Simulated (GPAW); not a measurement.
```xyz
3
Lattice="3.739 0.000 0.000 -1.869 3.238 0.000 0.000 0.000 17.916" Properties=species:S:1:pos:R:3 subject="Angle-resolved view of monolayer T-ZrS2, strain +3 %" method="DFT, PBEsol, PAW datasets of GPAW, plane waves, scalar-relativistic" program="GPAW 26.7.0" settings_of_one_run="cutoff 420 eV, 12×12×1 k-mesh, Fermi-Dirac occupations, smearing width 0.02 eV, gpaw pw, DOS method Gaussian, spectral half width 0.2 eV, supercell matrix ([1, 0, 0], [0, 1, 0], [0, 0, 1]), weights of the smooth orbitals' Fourier coefficients, renormalised" cost="2 runs, 2.9 min in all on 2 MPI ranks of Intel Xeon at 2.80GHz (Skylake/Cascade Lake), shared host (the runs of this entry)" notes="The affinity uses the Kohn–Sham gap, which is too small, so the true affinity is lower and the true ionisation potential usually higher." ionisation_potential="6.57 eV" electron_affinity_kohn_sham="5.19 eV"
S     0.000    2.159   10.351
Zr    0.000    0.000    8.958
S     1.869    1.079    7.565
```

```xyz
3
Lattice="3.811 0.000 0.000 -1.906 3.301 0.000 0.000 0.000 17.916" Properties=species:S:1:pos:R:3 subject="Angle-resolved view of monolayer T-ZrS2, strain +5 %" method="DFT, PBEsol, PAW datasets of GPAW, plane waves, scalar-relativistic" program="GPAW 26.7.0" settings_of_one_run="cutoff 420 eV, 12×12×1 k-mesh, Fermi-Dirac occupations, smearing width 0.02 eV, gpaw pw, DOS method Gaussian, spectral half width 0.2 eV, supercell matrix ([1, 0, 0], [0, 1, 0], [0, 0, 1]), weights of the smooth orbitals' Fourier coefficients, renormalised" cost="2 runs, 2.8 min in all on 2 MPI ranks of Intel Xeon at 2.80GHz (Skylake/Cascade Lake), shared host (the runs of this entry)" notes="The affinity uses the Kohn–Sham gap, which is too small, so the true affinity is lower and the true ionisation potential usually higher." ionisation_potential="6.65 eV" electron_affinity_kohn_sham="5.09 eV"
S     0.000    2.201   10.314
Zr    0.000    0.000    8.958
S     1.906    1.100    7.602
```

[Logs are printed without paths, hosts, clocks, repeated set-up lines and the standing remarks that a program may print on its own settings, such as how far it seeks lower states.]

[Hosts, paths, dates, database ids (printed as entryN), source tags and the programs' standing remarks are cut or masked in the printed files.]

[Maps of the electrostatic potential energy from the unnamed code leave out the sawtooth potential of an applied field or a dipole correction, so their vacuum need not be flat; work functions include it.]
